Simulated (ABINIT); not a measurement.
## A GW chain in ABINIT: KCl (Pm-3m)

How does a plane-wave GW calculation on KCl (Pm-3m) run from the first input to the gap?

Main program and level: ABINIT 10.8.3; LDA and many-body steps on it, plane waves.

### Step 1. Set-up

The structure is cubic, space group Pm-3m (No. 221). The conventional cell has a = 3.839 Å, b = 3.839 Å, c = 3.839 Å, α = 90.00°, β = 90.00°, γ = 90.00°. Nearest to K lie 8 Cl at 3.32 Å. Nearest to Cl lie 8 K at 3.32 Å. Farther neighbours and most contacts between anions are not listed.

The cell and positions are those that the Materials Project relaxed with its own functionals (PBE, PBE+U or r2SCAN), kept fixed. This is not the form that KCl usually takes at ambient conditions.

### Step 2. Ground state

This step: ABINIT 10.8.3; DFT, LDA, plane waves, norm-conserving pseudopotentials.

The ground-state density comes first.

Input file run.abi:

```
acell 3*1.0 Angstrom
rprim 
  3.839196000000 0.000000000000 0.000000000000
  0.000000000000 3.839196000000 0.000000000000
  0.000000000000 0.000000000000 3.839196000000
ntypat 2
znucl 19 17
natom 2
typat 1 2
xred 
  0.000000000000 0.000000000000 0.000000000000
  0.500000000000 0.500000000000 0.500000000000
pp_dirpath "pseudos"
pseudos "K.upf, Cl.upf"
ecut 32
ngkpt 6 6 6
nshiftk 1
shiftk 0 0 0
kptopt 1
chksymbreak 0
nband 13
occopt 1
tolvrs 1e-10
nstep 60
prtwf 0
optforces 0
optstress 0
indata_prefix "in"
outdata_prefix "out"
tmpdata_prefix "tmp"
```

Started as:

```bash
> OMP_NUM_THREADS=1 mpirun -n 4 abinit run.abi > log
```

Numbers of over 12 decimals in the logs are rounded to 6 here.

The log of the run:

```text
.Version 10.8.3 of ABINIT. v10.8.2 released Aug 2026.

 Symmetries : space group Pm -3 m (#221); Bravais cP (primitive cubic)
================================================================================
 Values of the parameters that define the memory need of the present run
     intxc =       0    ionmov =       0      iscf =       7    lmnmax =       6
     lnmax =       6     mgfft =      40  mpssoang =       3    mqgrid =    3001
     natom =       2  nloc_mem =       1    nspden =       1   nspinor =       1
    nsppol =       1      nsym =      48    n1xccc =    2501    ntypat =       2
    occopt =       1   xclevel =       1
-    mband =          13        mffmem =           1         mkmem =           5
       mpw =        3328          nfft =       64000          nkpt =          20
================================================================================
  Rough estimation (10% accuracy) of disk space for files :
================================================================================

--------------------------------------------------------------------------------
------------- Echo of variables that govern the present computation ------------
--------------------------------------------------------------------------------
 -outvars: echo values of preprocessed input variables --------
            acell      1.8897261259E+00  1.8897261259E+00  1.8897261259E+00 Bohr

      chksymbreak           0
             ecut      3.20000000E+01 Hartree
-          fftalg         312

              ixc       -1012
              kpt      0.00000000E+00  0.00000000E+00  0.00000000E+00
                       1.66666667E-01  0.00000000E+00  0.00000000E+00
                       3.33333333E-01  0.00000000E+00  0.00000000E+00
                       5.00000000E-01  0.00000000E+00  0.00000000E+00
                       1.66666667E-01  1.66666667E-01  0.00000000E+00
                       3.33333333E-01  1.66666667E-01  0.00000000E+00
                       5.00000000E-01  1.66666667E-01  0.00000000E+00
                       3.33333333E-01  3.33333333E-01  0.00000000E+00
                       5.00000000E-01  3.33333333E-01  0.00000000E+00
   [... 9 further rows ...]
                       5.00000000E-01  5.00000000E-01  3.33333333E-01
                       5.00000000E-01  5.00000000E-01  5.00000000E-01
         kptrlatt        6    0    0      0    6    0      0    0    6
          kptrlen      4.35301739E+01
P           mkmem           5
            natom           2
            nband          13
            ngfft          40      40      40
             nkpt          20
            nstep          60
             nsym          48
           ntypat           2
              occ      2.000000  2.000000  2.000000  2.000000  2.000000  2.000000
                       2.000000  2.000000  0.000000  0.000000  0.000000  0.000000
                       0.000000
        optforces           0
        optstress           0
            prtwf           0
            rprim      3.8391960000E+00  0.0000000000E+00  0.0000000000E+00
[...]
spgroup         221

           tolvrs      1.00000000E-10

             xred      0.0000000000E+00  0.0000000000E+00  0.0000000000E+00
[...]
znucl       19.00000   17.00000

================================================================================

 chkinp: Checking input parameters for consistency.

================================================================================
== DATASET  1 ==================================================================
-   mpi_nproc: 4, omp_nthreads: 1 (-1 if OMP is not activated)

--- !DatasetInfo
iteration_state: {dtset: 1, }
dimensions: {natom: 2, nkpt: 20, mband: 13, nsppol: 1, nspinor: 1, nspden: 1, mpw: 3328, }
cutoff_energies: {ecut:  32.0, pawecutdg:  -1.0, }
electrons: {nelect:   1.60000000E+01, charge:   0.00000000E+00, occopt:   1.00000000E+00, tsmear:   1.00000000E-02, }

 Real(R)+Recip(G) space primitive vectors, cartesian coordinates (Bohr,Bohr^-1):
 R(1)=  7.2550290  0.0000000  0.0000000  G(1)=  0.1378354  0.0000000  0.0000000
 R(2)=  0.0000000  7.2550290  0.0000000  G(2)=  0.0000000  0.1378354  0.0000000
 R(3)=  0.0000000  0.0000000  7.2550290  G(3)=  0.0000000  0.0000000  0.1378354
 Unit cell volume ucvol=  3.8187168E+02 bohr^3
 Angles (23,13,12)=  9.00000000E+01  9.00000000E+01  9.00000000E+01 degrees

 getcut: wavevector=  0.0000  0.0000  0.0000  ngfft=  40  40  40
         ecut(hartree)=     32.000   => boxcut(ratio)=   2.16511

--- Pseudopotential description ------------------------------------------------
- K Generated using ONCVPSP code by D. R. Hamann
- 19.00000   9.00000  180309                  znucl, zion, pspdat
12 -1012 2 -1 2170                            pspcod,pspxc,lmax,lloc,mmax
     nproj     2     2     2
  pspatm : epsatm=    8.21740868
         --- l  ekb(1:nproj) -->
[...]
pspatm: atomic psp has been read  and splines computed

- Cl Generated using ONCVPSP code by D. R. Hamann
- 17.00000   7.00000  180309                  znucl, zion, pspdat
12 -1012 2 -1 1016                            pspcod,pspxc,lmax,lloc,mmax
     nproj     2     2     2
  pspatm : epsatm=    8.88507506
         --- l  ekb(1:nproj) -->
[...]
2   -2.920207   -0.831515
 pspatm: atomic psp has been read  and splines computed

   2.73639740E+02                                ecore*ucvol(ha*bohr**3)
--------------------------------------------------------------------------------

_setup2: Arith. and geom. avg. npw (full set) are    3301.514    3301.483

================================================================================

--- !BeginCycle
iteration_state: {dtset: 1, }
solver: {iscf: 7, nstep: 60, nline: 4, wfoptalg: 0, }
tolerances: {tolvrs: 1.00E-10, }

     iter   Etot(hartree)      deltaE(h)  residm     vres2
 ETOT  1  -46.435594694202    -4.644E+01 5.060E-02 1.031E+02
 ETOT  2  -46.459385487585    -2.379E-02 4.503E-03 4.712E+00
 ETOT  3  -46.460545037067    -1.160E-03 2.289E-03 1.244E+00
 ETOT  4  -46.460658283825    -1.132E-04 1.527E-03 7.786E-03
 ETOT  5  -46.460658688442    -4.046E-07 1.568E-03 4.558E-05
 ETOT  6  -46.460658691367    -2.925E-09 1.418E-03 5.375E-07
 ETOT  7  -46.460658691436    -6.913E-11 1.142E-03 1.012E-08
 ETOT  8  -46.460658691437    -1.428E-12 7.525E-04 1.082E-09
 ETOT  9  -46.460658691437    -2.771E-13 5.037E-04 9.001E-12

 At SCF step    9       vres2   =  9.00E-12 < tolvrs=  1.00E-10 =>converged.

--- !ResultsGS
iteration_state: {dtset: 1, }
comment   : Summary of ground state results
lattice_vectors:
- [  7.2550290,   0.0000000,   0.0000000, ]
- [  0.0000000,   7.2550290,   0.0000000, ]
- [  0.0000000,   0.0000000,   7.2550290, ]
lattice_lengths: [   7.25503,    7.25503,    7.25503, ]
lattice_angles: [ 90.000,  90.000,  90.000, ] # degrees, (23, 13, 12)
lattice_volume:   3.8187168E+02
convergence: {deltae: -2.771E-13, res2:  9.001E-12, residm:  5.037E-04, diffor:  0.000E+00, }
etotal    :  -4.64606587E+01
entropy   :   0.00000000E+00
fermie    :   2.60130862E-02
cartesian_stress_tensor: null
pressure_GPa: null
xred      :
- [  0.0000E+00,   0.0000E+00,   0.0000E+00,  K]
- [  5.0000E-01,   5.0000E-01,   5.0000E-01, Cl]
cartesian_forces: null
force_length_stats: {min: null, max: null, mean: null, }

 Integrated electronic density in atomic spheres:
 ------------------------------------------------
 Atom  Sphere_radius  Integrated_density
    1        2.00000          6.89099632
    2        2.00000          5.01833095
================================================================================

 ----iterations are completed or convergence reached----

 Mean square residual over all n,k,spin=   77.357E-07; max=  50.371E-05
 reduced coordinates (array xred) for    2 atoms
       0.000000000000      0.000000000000      0.000000000000
       0.500000000000      0.500000000000      0.500000000000
 rms dE/dt=  0.0000E+00; max dE/dt=  0.0000E+00; dE/dt below (all hartree)
    1       0.000000000000      0.000000000000      0.000000000000
    2       0.000000000000      0.000000000000      0.000000000000

 cartesian coordinates (angstrom) at end:
    1      0.000000     0.000000     0.000000
    2      1.919598     1.919598     1.919598
 length scales=  1.889726125908  1.889726125908  1.889726125908 bohr
              =  1.000000000000  1.000000000000  1.000000000000 angstroms
 prteigrs : about to open file out_EIG
 Fermi (or HOMO) energy (hartree) =   0.02601   Average Vxc (hartree)=  -0.32109
 Eigenvalues (hartree) for nkpt=  20  k points:
 kpt#   1, nband= 13, wtk=  0.00463, kpt=  0.0000  0.0000  0.0000 (reduced coord)
  -0.99284   -0.43363   -0.38930   -0.38930   -0.38930    0.01825    0.01825    0.01825
   0.18639    0.25542    0.25542    0.40877    0.40877
 prteigrs : prtvol=0 or 1, do not print more k-points.

--- !EnergyTerms
iteration_state     : {dtset: 1, }
comment             : Components of total free energy in Hartree
kinetic             :  1.58091470027538E+01
hartree             :  8.71835385461227E+00
xc                  : -1.06968220018797E+01
Ewald energy        : -3.23839233180863E+01
psp_core            :  7.16575100630617E-01
local_psp           : -3.51720662358452E+01
non_local_psp       :  6.54807690637701E+00
total_energy        : -4.64606586914374E+01
total_energy_eV     : -1.26425892889540E+03
band_energy         : -5.21785848731958E+00

== END DATASET(S) ==============================================================
================================================================================

 -outvars: echo values of variables after computation  --------
           etotal     -4.6460658691E+01
            nband          13
             nkpt          20
          spgroup         221
 [... the other variables as echoed above ...]

 Calculation completed.
```

Wall time 6.9 s (4 MPI ranks of Arm Neoverse V2, shared host); peak memory 0.29 GiB.

This step gave:

| Quantity | Value |
| --- | --- |
| total energy | -1264.2589 eV |
| gap | 4.364 eV |
| k of the valence top | 0.5, 0.5, 0 |
| k of the conduction bottom | 0, 0, 0 |
| least direct gap | 4.575 eV |

The gap is indirect, with the least direct gap 0.21 eV higher.

(Continued in part 2 of 3.)

[Paths, hosts, dates, memory and timing lines, banners, echoed tables and standing remarks are left out of the program output.]

[Logs are printed without paths, hosts, clocks, repeated set-up lines and the standing remarks that a program may print on its own settings, such as how far it seeks lower states.]

[Runs of the session that timed out or met a known fault of the program may be left out.]

[Hosts, paths, dates, database ids (printed as entryN), source tags and the programs' standing remarks are cut or masked in the printed files.]

[G0W0 gaps are taken among the corrected bands and points alone; a level outside them can change the order at an edge.]

[Where the unnamed code stands beside ABINIT at settings called matched, ABINIT's density can come from a denser mesh and the files from another edition; pairs whose starting gaps differed by over 0.03 eV were left out, so agreement reads better than it is.]
